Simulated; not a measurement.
# CoPS3: parallel and opposed starts

A self-consistent run ends on one state, which hangs on the start. Several orders of CoPS3 are therefore started and their energies compared.

Calculated with an electronic-structure code; PBE with U = 3.5 eV on Co d; plane-wave spin-polarised DFT, collinear, default PAW files, self-consistent single point.

**Measured values to reproduce.**

For CoPS3, monoclinic layered (single crystal, mostly single-domain, 10 K), “The magnetic properties and structure of the quasi-two-dimensional antiferromagnet CoPS3” (2017, arxiv:1706.07989) gives, by single-crystal neutron diffraction (D23): moment (total ordered moment per Co, refined from D23 data) 3.5 ± 0.1 μB [refined total moment including orbital part; model-dependent, the other refinement of the …].

Most raw output is cut from this account.

In doubt: warnings of the run leave room for a lower electronic state (step 5), so energies may not be the lowest and differences between runs may mislead; couplings from runs with rigid moments are approximate, which bears on exchange couplings and what follows from them.

**1. Set-up**

Symmetry: C2/m, No. 12, monoclinic system. Conventional cell: a = 5.770 Å, b = 9.993 Å, c = 6.860 Å, α = 90.00°, β = 106.34°, γ = 90.00°. Nearest to Co lie 6 S at 2.35 to 2.36 Å. Nearest to P lie 3 S at 2.07 to 2.08 Å and 1 P at 2.16 Å. Nearest to S lie 1 P at 2.07 Å and 2 Co at 2.35 Å. Nearest to S lie 1 P at 2.08 Å and 2 Co at 2.36 Å. Farther neighbours and most contacts between anions are not listed.

**2. Order 1, typed as ferro ++**

The first start has every moment pointing the same way.

input.yaml

```yaml
crystal:
  lattice:
    - [2.885212, -4.996434, 0.0]
    - [2.885212, 4.996434, 0.0]
    - [-1.929469, 0.0, 6.582671]
  atoms:
    - { symbol: Co, position: [0.333284, 0.666716, 0.5], spin: 3.0 }
    - { symbol: Co, position: [0.666716, 0.333284, 0.5], spin: 3.0 }
    - { symbol: P, position: [0.055655, 0.055655, 0.664321] }
    - { symbol: P, position: [0.944345, 0.944345, 0.335679] }
    - { symbol: S, position: [0.0727, 0.427387, 0.717393] }
    - { symbol: S, position: [0.572613, 0.9273, 0.282607] }
    - { symbol: S, position: [0.2811, 0.2811, 0.281847] }
    - { symbol: S, position: [0.7189, 0.7189, 0.718153] }
    - { symbol: S, position: [0.427387, 0.0727, 0.717393] }
    - { symbol: S, position: [0.9273, 0.572613, 0.282607] }
magnetization:
  spin_polarized: true
kpoints:
  mp_grid: { grid: [6, 6, 6] }
hamiltonian:
  xc: pbe
  hubbard: { sites: [{ species: Co, l: d, u_eff: 3.5 }] }
scf:
  occupations: { method: fermi_dirac, width: 0.02 }
checkpoint:
  write: ground.run
  compress: false
  write_wavefunctions: false
  write_every: 100000
```

The run is started by

```bash
> dft run input.yaml --threads 4 --pin off --max-ram 15360MiB --backend cpu --events-out ev --progress --plain --runs-dir out
```

Run time: 6 min. Hardware: 4 threads of Arm Neoverse V1, shared host; peak memory 4.8 GiB.

Site moment by atom:

```csv
atom,site moment (μB)
Co1,1.18
Co2,1.18
P3,0.03
P4,0.03
S5,-0.06
S6,-0.06
S7,-0.06
S8,-0.06
S9,-0.06
S10,-0.06
```

The run ends ferromagnetic, with moments up to 1.18 μB.

**3. Start 2: antiferro +−**

Opposed moments come next; the k mesh has the same density, so that energies compare.

To compare like with like, the orbital state of the lowest run so far is carried over.

Edit input.yaml of step 2 so:

```diff
@@ -7,3 +7,3 @@
     - { symbol: Co, position: [0.333284, 0.666716, 0.5], spin: 3.0 }
-    - { symbol: Co, position: [0.666716, 0.333284, 0.5], spin: 3.0 }
+    - { symbol: Co, position: [0.666716, 0.333284, 0.5], spin: -3.0 }
     - { symbol: P, position: [0.055655, 0.055655, 0.664321] }
@@ -22,5 +22,38 @@
   xc: pbe
-  hubbard: { sites: [{ species: Co, l: d, u_eff: 3.5 }] }
+  hubbard:
+    occupation_matrices:
+      a0_more:
+        matrix:
+          - [0.9784, 0.0, 0.0, -0.0001, 0.0]
+          - [0.0, 0.8477, 0.0, -0.0755, 0.0]
+          - [0.0, 0.0, 0.8579, 0.0, 0.0694]
+          - [-0.0001, -0.0755, 0.0, 0.914, 0.0]
+          - [0.0, 0.0, 0.0694, 0.0, 0.9176]
+      a0_less:
+        matrix:
+          - [0.9752, 0.0009, 0.0, 0.0005, 0.0]
+          - [0.0009, 0.4372, 0.0, -0.343, 0.0]
+          - [0.0, 0.0, 0.4334, 0.0, 0.3438]
+          - [0.0005, -0.343, 0.0, 0.7291, 0.0]
+          - [0.0, 0.0, 0.3438, 0.0, 0.7297]
+      a1_more:
+        matrix:
+          - [0.9784, 0.0, 0.0, -0.0001, 0.0]
+          - [0.0, 0.8477, 0.0, -0.0755, 0.0]
+          - [0.0, 0.0, 0.8579, 0.0, 0.0694]
+          - [-0.0001, -0.0755, 0.0, 0.914, 0.0]
+          - [0.0, 0.0, 0.0694, 0.0, 0.9176]
+      a1_less:
+        matrix:
+          - [0.9752, 0.0009, 0.0, 0.0005, 0.0]
+          - [0.0009, 0.4372, 0.0, -0.343, 0.0]
+          - [0.0, 0.0, 0.4334, 0.0, 0.3438]
+          - [0.0005, -0.343, 0.0, 0.7291, 0.0]
+          - [0.0, 0.0, 0.3438, 0.0, 0.7297]
+    sites:
+      - { site: 0, l: d, u_eff: 3.5, starting_ns: [{ spin: up, occupation_matrix: a0_more }, { spin: down, occupation_matrix: a0_less }] }
+      - { site: 1, l: d, u_eff: 3.5, starting_ns: [{ spin: up, occupation_matrix: a1_less }, { spin: down, occupation_matrix: a1_more }] }
 scf:
   occupations: { method: fermi_dirac, width: 0.02 }
+  lower_state_search: "off"
 checkpoint:
```

Elapsed: 2.2 min, on 4 threads; peak memory 1.4 GiB.

Site moment by atom:

```csv
atom,site moment (μB)
Co1,1.05
Co2,-1.05
P3,0.00
P4,0.00
S5,-0.04
S6,-0.04
S7,0.00
S8,0.00
S9,0.04
S10,0.04
```

The program warns that the typed orbital occupations were not kept in this run.

The run ends antiferromagnetic, with moments up to 1.05 μB, 24.8 meV an atom above the first run in free energy.

**4. Start 3: antiferro q=(0,1/2,0) +−−+**

Wavevectors q are in fractions of the reciprocal vectors of the first cell as typed.

To compare like with like, the orbital state of the lowest run so far is carried over.

This order needs a doubled cell of 20 atoms.

input.yaml

```yaml
crystal:
  lattice:
    - [2.885212, -4.996434, 0.0]
    - [5.770424, 9.992868, 0.0]
    - [-1.929469, 0.0, 6.582671]
  atoms:
    - { symbol: Co, position: [0.333284, 0.333358, 0.5], spin: 3.0 }
    - { symbol: Co, position: [0.333284, 0.833358, 0.5], spin: -3.0 }
    - { symbol: Co, position: [0.666716, 0.166642, 0.5], spin: -3.0 }
    - { symbol: Co, position: [0.666716, 0.666642, 0.5], spin: 3.0 }
    - { symbol: P, position: [0.055655, 0.0278275, 0.664321] }
    - { symbol: P, position: [0.055655, 0.5278275, 0.664321] }
    - { symbol: P, position: [0.944345, 0.4721725, 0.335679] }
    - { symbol: P, position: [0.944345, 0.9721725, 0.335679] }
    - { symbol: S, position: [0.0727, 0.2136935, 0.717393] }
    - { symbol: S, position: [0.0727, 0.7136935, 0.717393] }
    - { symbol: S, position: [0.572613, 0.46365, 0.282607] }
    - { symbol: S, position: [0.572613, 0.96365, 0.282607] }
    - { symbol: S, position: [0.2811, 0.14055, 0.281847] }
    - { symbol: S, position: [0.2811, 0.64055, 0.281847] }
    - { symbol: S, position: [0.7189, 0.35945, 0.718153] }
    - { symbol: S, position: [0.7189, 0.85945, 0.718153] }
    - { symbol: S, position: [0.427387, 0.03635, 0.717393] }
    - { symbol: S, position: [0.427387, 0.53635, 0.717393] }
    - { symbol: S, position: [0.9273, 0.2863065, 0.282607] }
    - { symbol: S, position: [0.9273, 0.7863065, 0.282607] }
magnetization:
  spin_polarized: true
kpoints:
  mp_grid: { grid: [6, 3, 6] }
hamiltonian:
  xc: pbe
  hubbard:
    occupation_matrices:
      a0_more:
        matrix:
          - [0.9784, 0.0, 0.0, -0.0001, 0.0]
          - [0.0, 0.8477, 0.0, -0.0755, 0.0]
          - [0.0, 0.0, 0.8579, 0.0, 0.0694]
          - [-0.0001, -0.0755, 0.0, 0.914, 0.0]
          - [0.0, 0.0, 0.0694, 0.0, 0.9176]
      a0_less:
        matrix:
          - [0.9752, 0.0009, 0.0, 0.0005, 0.0]
          - [0.0009, 0.4372, 0.0, -0.343, 0.0]
          - [0.0, 0.0, 0.4334, 0.0, 0.3438]
          - [0.0005, -0.343, 0.0, 0.7291, 0.0]
          - [0.0, 0.0, 0.3438, 0.0, 0.7297]
      a1_more:
        matrix:
          - [0.9784, 0.0, 0.0, -0.0001, 0.0]
          - [0.0, 0.8477, 0.0, -0.0755, 0.0]
          - [0.0, 0.0, 0.8579, 0.0, 0.0694]
          - [-0.0001, -0.0755, 0.0, 0.914, 0.0]
          - [0.0, 0.0, 0.0694, 0.0, 0.9176]
      a1_less:
        matrix:
          - [0.9752, 0.0009, 0.0, 0.0005, 0.0]
          - [0.0009, 0.4372, 0.0, -0.343, 0.0]
          - [0.0, 0.0, 0.4334, 0.0, 0.3438]
          - [0.0005, -0.343, 0.0, 0.7291, 0.0]
          - [0.0, 0.0, 0.3438, 0.0, 0.7297]
    sites:
      - { site: 0, l: d, u_eff: 3.5, starting_ns: [{ spin: up, occupation_matrix: a0_more }, { spin: down, occupation_matrix: a0_less }] }
      - { site: 1, l: d, u_eff: 3.5, starting_ns: [{ spin: up, occupation_matrix: a0_less }, { spin: down, occupation_matrix: a0_more }] }
      - { site: 2, l: d, u_eff: 3.5, starting_ns: [{ spin: up, occupation_matrix: a1_less }, { spin: down, occupation_matrix: a1_more }] }
      - { site: 3, l: d, u_eff: 3.5, starting_ns: [{ spin: up, occupation_matrix: a1_more }, { spin: down, occupation_matrix: a1_less }] }
scf:
  occupations: { method: fermi_dirac, width: 0.02 }
  lower_state_search: "off"
checkpoint:
  write: ground.run
  compress: false
  write_wavefunctions: false
  write_every: 100000
```

Wall time 93 s (4 threads); peak memory 3.7 GiB.

Site moment by atom:

```csv
atom,site moment (μB)
Co1,1.23
Co2,-1.23
Co3,-1.23
Co4,1.23
P5,-0.01
P6,0.01
P7,0.01
P8,-0.01
S9,0.00
S10,0.00
S11,-0.06
S12,0.06
S13,0.00
S14,0.00
S15,0.00
S16,0.00
S17,0.06
S18,-0.06
S19,0.00
S20,0.00
```

The run ends antiferromagnetic, with moments up to 1.23 μB, 2.16 meV an atom below the first run in free energy.

**5. Run 4 (antiferro q=(0,1/2,0) +−+−)**

A self-consistent run from these starting moments shows which magnetic state they lead to.

To compare like with like, the orbital state of the lowest run so far is carried over.

This order needs a doubled cell of 20 atoms.

input.yaml

```yaml
crystal:
  lattice:
    - [2.885212, -4.996434, 0.0]
    - [5.770424, 9.992868, 0.0]
    - [-1.929469, 0.0, 6.582671]
  atoms:
    - { symbol: Co, position: [0.333284, 0.333358, 0.5], spin: 3.0 }
    - { symbol: Co, position: [0.333284, 0.833358, 0.5], spin: -3.0 }
    - { symbol: Co, position: [0.666716, 0.166642, 0.5], spin: 3.0 }
    - { symbol: Co, position: [0.666716, 0.666642, 0.5], spin: -3.0 }
    - { symbol: P, position: [0.055655, 0.0278275, 0.664321] }
    - { symbol: P, position: [0.055655, 0.5278275, 0.664321] }
    - { symbol: P, position: [0.944345, 0.4721725, 0.335679] }
    - { symbol: P, position: [0.944345, 0.9721725, 0.335679] }
    - { symbol: S, position: [0.0727, 0.2136935, 0.717393] }
    - { symbol: S, position: [0.0727, 0.7136935, 0.717393] }
    - { symbol: S, position: [0.572613, 0.46365, 0.282607] }
    - { symbol: S, position: [0.572613, 0.96365, 0.282607] }
    - { symbol: S, position: [0.2811, 0.14055, 0.281847] }
    - { symbol: S, position: [0.2811, 0.64055, 0.281847] }
    - { symbol: S, position: [0.7189, 0.35945, 0.718153] }
    - { symbol: S, position: [0.7189, 0.85945, 0.718153] }
    - { symbol: S, position: [0.427387, 0.03635, 0.717393] }
    - { symbol: S, position: [0.427387, 0.53635, 0.717393] }
    - { symbol: S, position: [0.9273, 0.2863065, 0.282607] }
    - { symbol: S, position: [0.9273, 0.7863065, 0.282607] }
magnetization:
  spin_polarized: true
kpoints:
  mp_grid: { grid: [6, 3, 6] }
hamiltonian:
  xc: pbe
  hubbard:
    occupation_matrices:
      a0_more:
        matrix:
          - [0.981, -0.0006, 0.0011, 0.0009, 0.0016]
          - [-0.0006, 0.8554, 0.0042, -0.0709, -0.0016]
          - [0.0011, 0.0042, 0.852, 0.0017, 0.0717]
          - [0.0009, -0.0709, 0.0017, 0.9247, -0.0027]
          - [0.0016, -0.0016, 0.0717, -0.0027, 0.9223]
      a0_less:
        matrix:
          - [0.9707, 0.0022, -0.0027, -0.0007, -0.0024]
          - [0.0022, 0.4378, -0.0011, -0.3408, -0.0007]
          - [-0.0027, -0.0011, 0.4372, 0.0008, 0.3419]
          - [-0.0007, -0.3408, 0.0008, 0.7175, 0.0022]
          - [-0.0024, -0.0007, 0.3419, 0.0022, 0.7202]
      a1_more:
        matrix:
          - [0.981, -0.0006, 0.0011, 0.0009, 0.0016]
          - [-0.0006, 0.8554, 0.0042, -0.0709, -0.0016]
          - [0.0011, 0.0042, 0.852, 0.0017, 0.0717]
          - [0.0009, -0.0709, 0.0017, 0.9247, -0.0027]
          - [0.0016, -0.0016, 0.0717, -0.0027, 0.9223]
      a1_less:
        matrix:
          - [0.9707, 0.0022, -0.0027, -0.0007, -0.0024]
          - [0.0022, 0.4378, -0.0011, -0.3408, -0.0007]
          - [-0.0027, -0.0011, 0.4372, 0.0008, 0.3419]
          - [-0.0007, -0.3408, 0.0008, 0.7175, 0.0022]
          - [-0.0024, -0.0007, 0.3419, 0.0022, 0.7202]
    sites:
      - { site: 0, l: d, u_eff: 3.5, starting_ns: [{ spin: up, occupation_matrix: a0_more }, { spin: down, occupation_matrix: a0_less }] }
      - { site: 1, l: d, u_eff: 3.5, starting_ns: [{ spin: up, occupation_matrix: a0_less }, { spin: down, occupation_matrix: a0_more }] }
      - { site: 2, l: d, u_eff: 3.5, starting_ns: [{ spin: up, occupation_matrix: a1_more }, { spin: down, occupation_matrix: a1_less }] }
      - { site: 3, l: d, u_eff: 3.5, starting_ns: [{ spin: up, occupation_matrix: a1_less }, { spin: down, occupation_matrix: a1_more }] }
scf:
  occupations: { method: fermi_dirac, width: 0.02 }
  lower_state_search: "off"
checkpoint:
  write: ground.run
  compress: false
  write_wavefunctions: false
  write_every: 100000
```

Wall time 3.3 min (4 threads); peak memory 3.7 GiB.

The run ends antiferromagnetic, with moments up to 1.17 μB, 31.8 meV an atom above the first run in free energy.

**6. Start 5: ferro ++**

The same order again, its shells started from the orbital state of the lowest run.

input.yaml

```yaml
crystal:
  lattice:
    - [2.885212, -4.996434, 0.0]
    - [2.885212, 4.996434, 0.0]
    - [-1.929469, 0.0, 6.582671]
  atoms:
    - { symbol: Co, position: [0.333284, 0.666716, 0.5], spin: 3.0 }
    - { symbol: Co, position: [0.666716, 0.333284, 0.5], spin: 3.0 }
    - { symbol: P, position: [0.055655, 0.055655, 0.664321] }
    - { symbol: P, position: [0.944345, 0.944345, 0.335679] }
    - { symbol: S, position: [0.0727, 0.427387, 0.717393] }
    - { symbol: S, position: [0.572613, 0.9273, 0.282607] }
    - { symbol: S, position: [0.2811, 0.2811, 0.281847] }
    - { symbol: S, position: [0.7189, 0.7189, 0.718153] }
    - { symbol: S, position: [0.427387, 0.0727, 0.717393] }
    - { symbol: S, position: [0.9273, 0.572613, 0.282607] }
magnetization:
  spin_polarized: true
kpoints:
  mp_grid: { grid: [6, 6, 6] }
hamiltonian:
  xc: pbe
  hubbard:
    occupation_matrices:
      a0_more:
        matrix:
          - [0.981, -0.0006, 0.0011, 0.0009, 0.0016]
          - [-0.0006, 0.8554, 0.0042, -0.0709, -0.0016]
          - [0.0011, 0.0042, 0.852, 0.0017, 0.0717]
          - [0.0009, -0.0709, 0.0017, 0.9247, -0.0027]
          - [0.0016, -0.0016, 0.0717, -0.0027, 0.9223]
      a0_less:
        matrix:
          - [0.9707, 0.0022, -0.0027, -0.0007, -0.0024]
          - [0.0022, 0.4378, -0.0011, -0.3408, -0.0007]
          - [-0.0027, -0.0011, 0.4372, 0.0008, 0.3419]
          - [-0.0007, -0.3408, 0.0008, 0.7175, 0.0022]
          - [-0.0024, -0.0007, 0.3419, 0.0022, 0.7202]
      a1_more:
        matrix:
          - [0.981, -0.0006, 0.0011, 0.0009, 0.0016]
          - [-0.0006, 0.8554, 0.0042, -0.0709, -0.0016]
          - [0.0011, 0.0042, 0.852, 0.0017, 0.0717]
          - [0.0009, -0.0709, 0.0017, 0.9247, -0.0027]
          - [0.0016, -0.0016, 0.0717, -0.0027, 0.9223]
      a1_less:
        matrix:
          - [0.9707, 0.0022, -0.0027, -0.0007, -0.0024]
          - [0.0022, 0.4378, -0.0011, -0.3408, -0.0007]
          - [-0.0027, -0.0011, 0.4372, 0.0008, 0.3419]
          - [-0.0007, -0.3408, 0.0008, 0.7175, 0.0022]
          - [-0.0024, -0.0007, 0.3419, 0.0022, 0.7202]
    sites:
      - { site: 0, l: d, u_eff: 3.5, starting_ns: [{ spin: up, occupation_matrix: a0_more }, { spin: down, occupation_matrix: a0_less }] }
      - { site: 1, l: d, u_eff: 3.5, starting_ns: [{ spin: up, occupation_matrix: a1_more }, { spin: down, occupation_matrix: a1_less }] }
scf:
  occupations: { method: fermi_dirac, width: 0.02 }
  lower_state_search: "off"
checkpoint:
  write: ground.run
  compress: false
  write_wavefunctions: false
  write_every: 100000
```

Wall time 60 s (4 threads); peak memory 1.9 GiB.

The run ends ferromagnetic, with moments up to 1.18 μB.

It ends on the same state as the earlier run of this order.

**7. Run 6 (antiferro +−)**

An open shell under U can end in several orbital states, so this order is run again from the occupation matrices of the lowest run so far.

Edit input.yaml of step 6 so:

```diff
@@ -7,3 +7,3 @@
     - { symbol: Co, position: [0.333284, 0.666716, 0.5], spin: 3.0 }
-    - { symbol: Co, position: [0.666716, 0.333284, 0.5], spin: 3.0 }
+    - { symbol: Co, position: [0.666716, 0.333284, 0.5], spin: -3.0 }
     - { symbol: P, position: [0.055655, 0.055655, 0.664321] }
@@ -54,3 +54,3 @@
       - { site: 0, l: d, u_eff: 3.5, starting_ns: [{ spin: up, occupation_matrix: a0_more }, { spin: down, occupation_matrix: a0_less }] }
-      - { site: 1, l: d, u_eff: 3.5, starting_ns: [{ spin: up, occupation_matrix: a1_more }, { spin: down, occupation_matrix: a1_less }] }
+      - { site: 1, l: d, u_eff: 3.5, starting_ns: [{ spin: up, occupation_matrix: a1_less }, { spin: down, occupation_matrix: a1_more }] }
 scf:
```

Run time: 4.4 min. Hardware: 4 threads; peak memory 1.9 GiB; 17 min of CPU time.

The program warns that the typed orbital occupations were not kept in this run.

The run ends antiferromagnetic, with moments up to 1.06 μB, 24.6 meV an atom above the first run in free energy.

It lies 0.240 meV an atom below the earlier run of this order.

**8. Ranking**

Lowest of the starts tried; no proof of the ground state. Ranking, by row:

```csv
typed order,final state,order kept,energy over the lowest (meV an atom),energy (meV a magnetic atom),largest moment (μB),net moment (μB a cell),atoms
"antiferro q=(0,1/2,0) +--+",antiferromagnetic,yes,0,0,1.227,0,20
ferro ++,ferromagnetic,yes,2.156,10.78,1.182,2,10
antiferro +-,antiferromagnetic,yes,26.75,133.7,1.061,0,10
"antiferro q=(0,1/2,0) +-+-",antiferromagnetic,yes,33.93,169.7,1.169,0,20
```

**9. Check by the couplings**

Couplings from a run on the lowest state (rigid moments), the nearest shells, then any above a tenth of the largest J:

```csv
pair,distance (Å),mean J (meV),range within the shell (meV)
Co–Co,3.33,-3.01,0.24
Co–Co,5.77,-0.639,0.32
Co–Co,6.66,16.6,1.9
Co–Co,6.86,-0.0233,0.018
Co–Co,7.62,0.283,0.16
Co–Co,8.32,0.0921,0.11
Co–Co,8.81,-0.209,0.31
Co–Co,9.56,0.0306,0.050
```

With E = −Σ J e·e over ordered pairs, summed pair by pair out to 11.54 Å, the orders cost (meV a magnetic atom):

```csv
typed order,self-consistent,from the couplings
"antiferro q=(0,1/2,0) +--+",0.0,0.0
ferro ++,10.8,13.4
antiferro +-,133.7,94.7
"antiferro q=(0,1/2,0) +-+-",169.7,106.8
```

**10. What came out**

- lowest state found: antiferromagnetic (typed antiferro q=(0,1/2,0) +−−+)
- largest site moment in that state: 1.23 μB
- net moment a cell in that state: 0 μB
- next state: ferromagnetic, 10.8 meV a magnetic atom higher

Of the runs that finished, the antiferromagnetic state from the start «antiferro q=(0,1/2,0) +−−+» lies lowest, with moments up to 1.23 μB, 11 meV a magnetic atom below the next, a ferromagnetic state. A coupling run on the lowest state with moments reads a negative rotation (-8.2 meV a cell at q = (0.00, 0.00, -0.50) of its cell, a point of a coarse mesh), so another order, collinear or not, may lie lower; for orders in the ranking the self-consistent energies outweigh this reading. Some runs did not keep the orbital occupations they were started from; how far that moves their energies was not tested. The couplings rank the orders as the self-consistent runs do; the largest miss is 62.9 meV, on an order at 170 meV.

**Limits.** Only free energies at a smearing of 0.02 eV are compared; with states at the Fermi level the differences shift at zero width. Only 4 distinct end states were reached, which is no proof of the ground state: further patterns and wavevectors are not in the ranking. Computed site moments are spin alone, inside a sphere; measured ones hold the orbital part as well. The cell is a computed entry of a database, at its computed volume; whether it is the phase that this substance takes at low temperature was not checked, so the results belong to this structure alone. The program's own search for lower states was off in the run that this rests on. This state has no gap, for one spin at least. Whether the real crystal is a metal was not checked: correlation or a distortion that this level or cell lacks can open a gap in such compounds, and a U can create order in a metal.

Comparison with the measured values:

| quantity | measured | PBE with U = 3.5 eV on Co d |
| --- | --- | --- |
| moment (Co) (μB) | 3.5 | 1.23 (-64.9 %) |

Measured values from arxiv:1706.07989 (2017).

Verdict: The moment is off by -64.9 %. No cell relaxation is part of this session.

[Logs and program files are shortened in this print: banners, set-up blocks, solver, clock and traceback lines can be left out without a mark of their own.]

[Logs are printed without paths, hosts, clocks, repeated set-up lines and the standing remarks that a program may print on its own settings, such as how far it seeks lower states.]

[Hosts, paths, dates, database ids (printed as entryN), source tags and the programs' standing remarks are cut or masked in the printed files.]

[Where a cell is said to come from a database of computed structures, the database is the Materials Project.]
